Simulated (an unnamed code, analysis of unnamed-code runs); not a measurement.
# SiV (split vacancy) in C (Fd-3m), charge 0

Aim: the structure, spin and electronic states of SiV (split vacancy) in C (Fd-3m) with charge 0. The model is a cell of 216 host atoms with 2 C taken out and 1 Si put in.

Program: the unnamed code. Level of theory: plane-wave PAW DFT, PBE; relaxation and single points of a defect supercell. Results are calculated unless marked as measured.

## Step 1: The structure

The cell holds 215 atoms: 214 C and 1 Si. Its edges and angles: a = 10.715 Å, b = 10.715 Å, c = 10.715 Å, α = 90.0°, β = 90.0°, γ = 90.0°. It derives from C (space group Fd-3m). Nearest the centre at fractional (0.375, 0.375, 0.375): Si215 at 0.00 Å, C16 at 1.95 Å, C78 at 1.95 Å, C31 at 1.95 Å, C107 at 1.95 Å, C106 at 1.95 Å, C105 at 1.95 Å, C36 at 2.64 Å.

The host's dielectric constants go in as inputs: 5.85 for the electrons alone, 5.85 with the ions, from a response run on this crystal (DFPT, PBE) at that run's own cell.

The cell's shortest repeat is 10.7 Å.

The run is spin-polarised, with the moment locked to 2 μB.

## Step 2: Geometry, PBE

Each atom starts 0.05 Å or so off its site in a random direction: a symmetric start keeps its symmetry, and would miss off-centre moves and Jahn–Teller distortions. Forces are taken at the zone centre alone. The moment is locked at 2 μB to get this spin state; other moments, where tried, are runs of their own.

q0_M2.relax_smeared/input.yaml

```yaml
crystal:
  lattice:
    - [3.57156236, 0.0, 0.0]
    - [0.0, 3.57156236, 0.0]
    - [0.0, 0.0, 3.57156236]
  atoms:
    - { symbol: C, position: [0.0, 0.0, 0.0] }
    - { symbol: C, position: [0.0, 0.5, 0.5] }
    - { symbol: C, position: [0.5, 0.0, 0.5] }
    - { symbol: C, position: [0.5, 0.5, 0.0] }
    - { symbol: C, position: [0.25, 0.25, 0.25] }
    - { symbol: C, position: [0.25, 0.75, 0.75] }
    - { symbol: C, position: [0.75, 0.25, 0.75] }
    - { symbol: C, position: [0.75, 0.75, 0.25] }
  supercell: [3, 3, 3]
  defects:
    - { vacancy: 108 }
    - { vacancy: 104 }
    - { interstitial: { symbol: Si, position: [0.375, 0.375, 0.375] } }
basis:
  ecutwfc: 420
  xc_grid: 2
hamiltonian:
  xc: pbe
kpoints:
  mp_grid: { grid: [1, 1, 1] }
magnetization:
  spin_polarized: true
  initial_magnetization: 2
  spin_locking: { lock_magnetization: hard }
scf:
  occupations: { method: fermi_dirac, width: 0.01 }
  max_iter: 80
output:
  forces: true
  charged_corrections:
    epsilon: 5.85
    static_epsilon: 5.85
    defect_position: [0.375, 0.375, 0.375]
relax:
  f_tol: 0.01
  max_steps: 80
  random_displacement: { amplitude: 0.05, seed: 7 }
checkpoint:
  write: "../q0_M2.relax_smeared.run"
  compress: false
  write_wavefunctions: true
  write_every: 100000
```

Run with:

```bash
$ dft run input.yaml --threads 4 --pin off --max-ram 18841MiB --backend cpu --events-out ev --progress --plain --runs-dir out
```

Numbers of over 12 decimals in the logs are rounded to 6 here.

Output:

```text
[... repeated set-up lines and file paths are left out, and long positions are rounded to six places ...]
Engine: dft, aarch64-unknown-linux-gnu
Pseudopotentials: kind: paw
Pseudopotential: C, paw, valence charge 4, recommended cutoff 420 eV (normal), C.paw
Pseudopotential: Si, paw, valence charge 4, recommended cutoff 420 eV (normal), Si.paw
Functional definition: PBE
  parameter kappa = 0.804
  parameter beta = 0.066725
  exchange = pbe_x(kappa = kappa, mu = beta*pi^2/3)
  correlation = pbe_c(beta = beta)
Crystal: 215 atoms, lattice volume = 1230.094 Å³
Basis set: ecut = 420 eV, 23871 PW (Γ), exchange–correlation on 144×144×144 points (8 copies of the dense FFT grid, shifted against one another)
Bands: 646, of which v1, the nominal top of the filled ones, is band 430 counted from 1 (429 counted from 0)
Symmetry: 1 space group operations
k-points: 1
Non-local potential: C, projectors of the file, l = 0: 2, l = 1: 2, l = 2: 1
Non-local potential: Si, projectors of the file, l = 0: 2, l = 1: 2, l = 2: 2
PAW form: soft (Blöchl's): semilocal exchange-correlation on the pseudo side does not see the compensation charge
PAW one-centre angular grid: C, 110 points (default); XC on 64 Gauss nodes
PAW one-centre angular grid: Si, 110 points (default); XC on 64 Gauss nodes
Initial density: superposition of atomic densities (chi_scale 0.1, normalization cell, long waves kept (reshape's long-wave potential 0.18 eV rms))
Starting moments: Σ|m| = 2 μB on 215 of 215 sites
Initial wavefunctions: pseudopotential atomic-orbital guess
Functional: x = pbe(κ = 0.804, μ = 0.219515), c = pbe(β = 0.066725)
SCF iter   1: F=—  HF=-54344.382103 eV  |F-HF|=—  |Δ(HF+E_count)|=         —  Δρ=7.06e-2 (↑7.06e-2 ↓6.96e-2)  dr2=1.80e2  dr2_m=3.48e-2  M=2.000 μB ∫|m|=2.001 μB  β_m=0.30  ethr=3.10e-3  ⟨swp⟩=5.0  Hψ=5284  notcnv=0  defer=224
preconditioner: auto → Resta (q_TF=auto, 2.570 Å⁻¹)  ε∞=4.4  [insulator: Δε(μ)=0.218 eV  Ē_g=16.921 eV  σ=0.010 eV  W_gap=1.00  n_scr=364 (ndim 8)  ℏωp=31.0 eV  f_vac=0.000  D(μ)=0.00/eV (n_scr^D=0)  ε∞_Penn≈4.4]
spin=Collinear: Resta preconditioning applied to the charge; magnetization (m = ρ↑ − ρ↓) channel mixes plain (no charge-response kernel on spin).
SCF iter   2: F=—  HF=-54317.731115 eV  |F-HF|=—  |Δ(HF+E_count)|=    2.67e1  Δρ=5.14e-2 (↑5.14e-2 ↓5.07e-2)  dr2=9.38e1  dr2_m=8.81e-2  M=2.000 μB ∫|m|=2.011 μB  β_m=0.65  ethr=3.10e-3  ⟨swp⟩=3.0  Hψ=2360  notcnv=0  defer=418
SCF iter   3: F=—  HF=-54288.321215 eV  |F-HF|=—  |Δ(HF+E_count)|=    2.94e1  Δρ=6.79e-3 (↑5.51e-3 ↓6.79e-3)  dr2=2.85e0  dr2_m=2.78e-2  M=2.000 μB ∫|m|=2.123 μB  β_m=0.61  ethr=3.10e-3  ⟨swp⟩=2.0  Hψ=1748  notcnv=0  defer=418
SCF iter   4: F=—  HF=-54288.216591 eV  |F-HF|=—  |Δ(HF+E_count)|=   1.05e-1  Δρ=2.63e-3 (↑2.62e-3 ↓2.63e-3)  dr2=1.40e-1  dr2_m=6.67e-4  M=2.000 μB ∫|m|=2.133 μB  β_m=0.81  ethr=3.31e-4  ⟨swp⟩=2.0  Hψ=1558  notcnv=0  defer=418
SCF iter   5: F=—  HF=-54288.457478 eV  |F-HF|=—  |Δ(HF+E_count)|=   2.41e-1  Δρ=4.58e-4 (↑4.14e-4 ↓4.58e-4)  dr2=6.35e-3  dr2_m=1.03e-4  M=2.000 μB ∫|m|=2.139 μB  β_m=0.81  ethr=1.63e-5  ⟨swp⟩=2.5  Hψ=1753  notcnv=0  defer=418
SCF iter   6: F=—  HF=-54288.462032 eV  |F-HF|=—  |Δ(HF+E_count)|=   4.55e-3  Δρ=1.57e-4 (↑1.08e-4 ↓1.57e-4)  dr2=9.28e-4  dr2_m=2.60e-5  M=2.000 μB ∫|m|=2.141 μB  β_m=0.75  ethr=7.39e-7  ⟨swp⟩=2.0  Hψ=1748  notcnv=0  defer=418
SCF iter   7: F=—  HF=-54288.464117 eV  |F-HF|=—  |Δ(HF+E_count)|=   2.08e-3  Δρ=5.05e-5 (↑3.46e-5 ↓5.05e-5)  dr2=6.87e-5  dr2_m=4.55e-6  M=2.000 μB ∫|m|=2.142 μB  β_m=0.78  ethr=1.08e-7  ⟨swp⟩=2.0  Hψ=1663  notcnv=0  defer=418
SCF iter   8: F=—  HF=-54288.464169 eV  |F-HF|=—  |Δ(HF+E_count)|=   5.22e-5  Δρ=1.45e-5 (↑1.25e-5 ↓1.45e-5)  dr2=5.77e-6  dr2_m=4.47e-7  M=2.000 μB ∫|m|=2.143 μB  β_m=0.79  ethr=7.98e-9  ⟨swp⟩=2.0  Hψ=1734  notcnv=0  defer=418
SCF iter   9: F=—  HF=-54288.464174 eV  |F-HF|=—  |Δ(HF+E_count)|=   5.12e-6  Δρ=2.77e-6 (↑2.52e-6 ↓2.77e-6)  dr2=1.69e-7  dr2_m=2.53e-8  M=2.000 μB ∫|m|=2.143 μB  β_m=0.80  ethr=2.91e-10  ⟨swp⟩=3.0  Hψ=2984  notcnv=0
SCF iter  10: F=-54288.464175 eV  HF=-54288.464175 eV  |F-HF|=7.84e-9  |Δ(HF+E_count)|=   1.74e-7  Δρ=7.95e-7 (↑7.40e-7 ↓7.95e-7)  dr2=1.19e-8  dr2_m=3.20e-9  M=2.000 μB ∫|m|=2.143 μB  ethr=1.96e-11  ⟨swp⟩=2.0  Hψ=2160  notcnv=0
SCF 1 converged in 10 iterations: F = -54288.464175 eV  dr2 = 1.19e-8
  greatest PAW one-centre occupation: 0.659 electrons in one spin orbital (limit 2), on the C atom at site 30 (counted from 0), in its partial waves of l = 0
relax step   1: F+E_penalty+E_count = -54288.46417457 eV  Δ(F+E_penalty+E_count) = +0.000e0 eV  max|allowed force component| = 4.214e0 eV/Å  Δτ_max = 0.0000 Å  (10 SCF iters, dr2 threshold 2.50e-6 eV, accepted)
[... the SCF cycles and remarks between the steps are left out from here to the last step ...]
relax step   2: F+E_penalty+E_count = -54298.95087493 eV  Δ(F+E_penalty+E_count) = -1.049e1 eV  max|allowed force component| = 2.076e0 eV/Å  Δτ_max = 0.1435 Å  (6 SCF iters, dr2 threshold 1.00e-4 eV, accepted)
relax step   3: F+E_penalty+E_count = -54301.55480706 eV  Δ(F+E_penalty+E_count) = -2.604e0 eV  max|allowed force component| = 2.022e-1 eV/Å  Δτ_max = 0.0561 Å  (5 SCF iters, dr2 threshold 1.00e-4 eV, accepted)
relax step   4: F+E_penalty+E_count = -54301.56326189 eV  Δ(F+E_penalty+E_count) = -8.455e-3 eV  max|allowed force component| = 3.746e-2 eV/Å  Δτ_max = 0.0080 Å  (6 SCF iters, dr2 threshold 2.55e-6 eV, accepted)
SCF iter   1: F=—  HF=-54301.561669 eV  |F-HF|=—  |Δ(HF+E_count)|=         —  Δρ=7.21e-5 (↑7.21e-5 ↓7.14e-5)  dr2=1.46e-4  dr2_m=2.45e-6  M=2.000 μB ∫|m|=2.143 μB  β_m=0.30  ethr=2.82e-7  ⟨swp⟩=4.0  Hψ=2942  notcnv=0  defer=418
SCF iter   2: F=—  HF=-54301.561620 eV  |F-HF|=—  |Δ(HF+E_count)|=   4.89e-5  Δρ=5.06e-5 (↑5.06e-5 ↓4.91e-5)  dr2=6.34e-5  dr2_m=1.18e-6  M=2.000 μB ∫|m|=2.143 μB  β_m=0.60  ethr=1.70e-8  ⟨swp⟩=1.5  Hψ=1488  notcnv=0  defer=418
SCF iter   3: F=—  HF=-54301.563631 eV  |F-HF|=—  |Δ(HF+E_count)|=   2.01e-3  Δρ=7.27e-6 (↑6.88e-6 ↓7.27e-6)  dr2=1.26e-6  dr2_m=4.76e-8  M=2.000 μB ∫|m|=2.143 μB  β_m=0.63  ethr=7.37e-9  ⟨swp⟩=2.0  Hψ=1631  notcnv=0  defer=418
iter 4 did not close the SCF: its close was put off for a magnetic moment that had not settled (scf_convergence_deferred on its scf_iter line)
SCF iter   4: F=-54301.563631 eV  HF=-54301.563631 eV  |F-HF|=8.13e-9  |Δ(HF+E_count)|=   6.71e-8  Δρ=1.74e-6 (↑1.62e-6 ↓1.74e-6)  dr2=6.43e-8  dr2_m=3.07e-9  M=2.000 μB ∫|m|=2.143 μB  β_m=0.76  ethr=1.16e-11  ⟨swp⟩=2.0  Hψ=3883  notcnv=0
SCF iter   5: F=-54301.563631 eV  HF=-54301.563631 eV  |F-HF|=1.83e-9  |Δ(HF+E_count)|=   1.94e-8  Δρ=4.68e-7 (↑3.84e-7 ↓4.68e-7)  dr2=7.09e-9  dr2_m=3.42e-10  M=2.000 μB ∫|m|=2.143 μB  ethr=7.47e-12  ⟨swp⟩=1.0  Hψ=2878  notcnv=0
SCF 5 converged in 5 iterations: F = -54301.563631 eV  dr2 = 7.09e-9
relax step   5: F+E_penalty+E_count = -54301.56363144 eV  Δ(F+E_penalty+E_count) = -3.696e-4 eV  max|allowed force component| = 1.993e-3 eV/Å  Δτ_max = 0.0017 Å  (5 SCF iters, accepted)
NSCF: frozen V_eff on 1 k-points
the band table was solved once a step of the walk had ended and its energy, with any forces and stress, was formed, with the checks that follow a solve (5491 applications of the Hamiltonian). They found nothing against the state; [...]
SCF converged after 5 iterations
Magnetization: 2.0000 μB (431.0000 up, 429.0000 down)
Absolute magnetization: 2.1478 μB (∫|ρ↑−ρ↓|, with the PAW one-centre terms)
Spin contamination: 0.0031 ħ² per cell (⟨S²⟩ above its minimum at these occupations)
Per-site moments (μB) at R_I (Å): [(0.00110426, 0.637448), (0.000355154, 0.636624), (0.00035515, 0.636623), [... 212 left out ...]
Free energy (F): -54301.563631 eV
Harris-Foulkes:  -54301.563631 eV  (|F-HF|=1.83e-9)
Internal energy: -54301.563631 eV  (E = F + TS)
E sigma→0 (E₀):  -54301.563631 eV
Fermi energy:    13.933515 (↑ 15.572383, ↓ 13.613388) eV
--- Per-component energies (eV) ---
  E_band       = 3702.412859
  E_kinetic    = 19775.746948
  E_local      = -13352.790102  (includes V_loc(G=0)·N_el)
  E_nonlocal   = 5726.324667
  E_hartree    = 2981.727929
  E_xc         = -10476.231634
  E_vxc        = -12983.851579  (∫ρ·V_xc dr)
  E_paw        = -21744.804496  (= ΣΔE_a)
  E_vpaw       = -1426.474899  (= ΣTr[D̂ρ^β])
  E_aug_tail   = 0.001924  (compensation charges beyond the density's cutoff)
  E_ewald      = -37211.538867
  E_smearing   = -0.000000  (= −TS)
  E_closure    = -0.000000  (closes the sum)
  Σ components = -54301.563631   (vs F -54301.563631, Δ=0.00e0)
--- Forces (eV/Å), atoms counted from 1 ---
  atom   1  C      0.00028594     0.00028920     0.00016537
  atom   2  C      0.00074656     0.00013847     0.00007792
  [... 13 atoms left out ...]
  atom  16  C      0.00070623    -0.00025427     0.00158860
  [... 14 atoms left out ...]
  atom  31  C      0.00033471     0.00199333     0.00028486
  [... 4 atoms left out ...]
  atom  36  C     -0.00011384     0.00024079     0.00071121
  [... 41 atoms left out ...]
  atom  78  C      0.00068448     0.00051508     0.00143728
  [... 3 atoms left out ...]
  atom  82  C      0.00121548    -0.00082888     0.00007584
  [... 15 atoms left out ...]
  atom  98  C      0.00030653     0.00015708    -0.00011270
  [... 6 atoms left out ...]
  atom 105  C     -0.00190648    -0.00028667     0.00096311
  atom 106  C      0.00013175    -0.00172080     0.00097992
  atom 107  C      0.00086039    -0.00007867    -0.00137804
  [... 107 atoms left out ...]
  atom 215  Si    -0.00068858    -0.00158025    -0.00024665
  max |Σ_I F_I| component: 1.82e-5 eV/Å
--- Band table (eV) ---
  k-point 0 ↑: bands = ["-8.1974", "-7.2252", "-7.2252", "-7.2090", [... 638 left out ...] "23.8851", "23.8920", "23.8920", "23.8989"]
  k-point 0 ↓: bands = ["-8.1888", "-7.2139", "-7.2139", "-7.2036", [... 638 left out ...] "23.8905", "23.8991", "23.8991", "23.9045"]
--- Relaxed structure (5 steps of the walk, 5 accepted, 0 SCFs on fresh bases) ---
  F+E_penalty+E_count = -54301.56363144 eV   max|allowed force component| = 1.993e-3 eV/Å
  atoms:
    - { symbol: C, position: [0.000759, 0.000751, 0.000637] }
    - { symbol: C, position: [0.001816, 0.167882, 0.167768] }
    [... 13 atoms left out ...]
    - { symbol: C, position: [0.249114, 0.249110, 0.426870] }
    [... 14 atoms left out ...]
    - { symbol: C, position: [0.249114, 0.426984, 0.248990] }
    [... 4 atoms left out ...]
    - { symbol: C, position: [0.164511, 0.503816, 0.333131] }
    [... 41 atoms left out ...]
    - { symbol: C, position: [0.426998, 0.249107, 0.248987] }
    [... 3 atoms left out ...]
    - { symbol: C, position: [0.333254, 0.164506, 0.503701] }
    [... 15 atoms left out ...]
    - { symbol: C, position: [0.333256, 0.503817, 0.164387] }
    [... 6 atoms left out ...]
    - { symbol: C, position: [0.323379, 0.501248, 0.501129] }
    - { symbol: C, position: [0.501257, 0.323370, 0.501129] }
    - { symbol: C, position: [0.501256, 0.501249, 0.323254] }
    [... 107 atoms left out ...]
    - { symbol: Si, position: [0.375195, 0.375189, 0.375067] }
```

Wall time 3.6 min (4 threads of Arm Neoverse V2, shared host); peak memory 4.6 GiB; 14 min of CPU time.

The steps of the relaxation:

```csv
step,energy less that of the first step (eV),largest force component (eV/Å)
1,0.0000,4.2137
2,-10.4867,2.0760
3,-13.0906,0.2022
4,-13.0991,0.0375
5,-13.0995,0.0020
```

The atoms that moved most (Å, from the sites as typed, ahead of the random displacement, the mean shift of all atoms taken out):

```csv
atom,dx,dy,dz,length
C78,0.109,-0.011,-0.012,0.110
C107,0.011,0.011,-0.109,0.110
C106,0.011,-0.109,0.011,0.110
C16,-0.011,-0.011,0.109,0.110
C31,-0.011,0.109,-0.011,0.110
C105,-0.109,0.011,0.011,0.110
C108,-0.027,-0.033,-0.033,0.054
C12,0.033,0.033,0.027,0.054
```

The largest force component ends at 0.0020 eV/Å, within the tolerance of 0.01 eV/Å. The energy fell by 13.10 eV, counted from the randomly displaced start.

The atoms nearest to the centre after the run:

```csv
atom,distance (Å)
Si215,0.003
C16,1.987
C31,1.988
C78,1.988
C105,1.991
C106,1.991
C107,1.992
C35,2.681
C82,2.681
C36,2.682
C84,2.682
C39,2.683
C86,2.683
C98,2.683
C99,2.683
C40,2.683
```

Neighbours of the added atoms: Si215: C107 1.99, C105 1.99, C106 1.99 Å.

(Part 1 of 2 ends here.)

[Logs are printed without paths, hosts, clocks, repeated set-up lines and the standing remarks that a program may print on its own settings, such as how far it seeks lower states.]

[Hosts, paths, dates, database ids (printed as entryN), source tags and the programs' standing remarks are cut or masked in the printed files.]

[A defect's name tells the site on which it was built; relaxed atoms can leave that site.]

[For some hosts the program warned that the k-mesh of the response run may be too coarse for force constants and the static dielectric constant; such warnings are not shown here.]
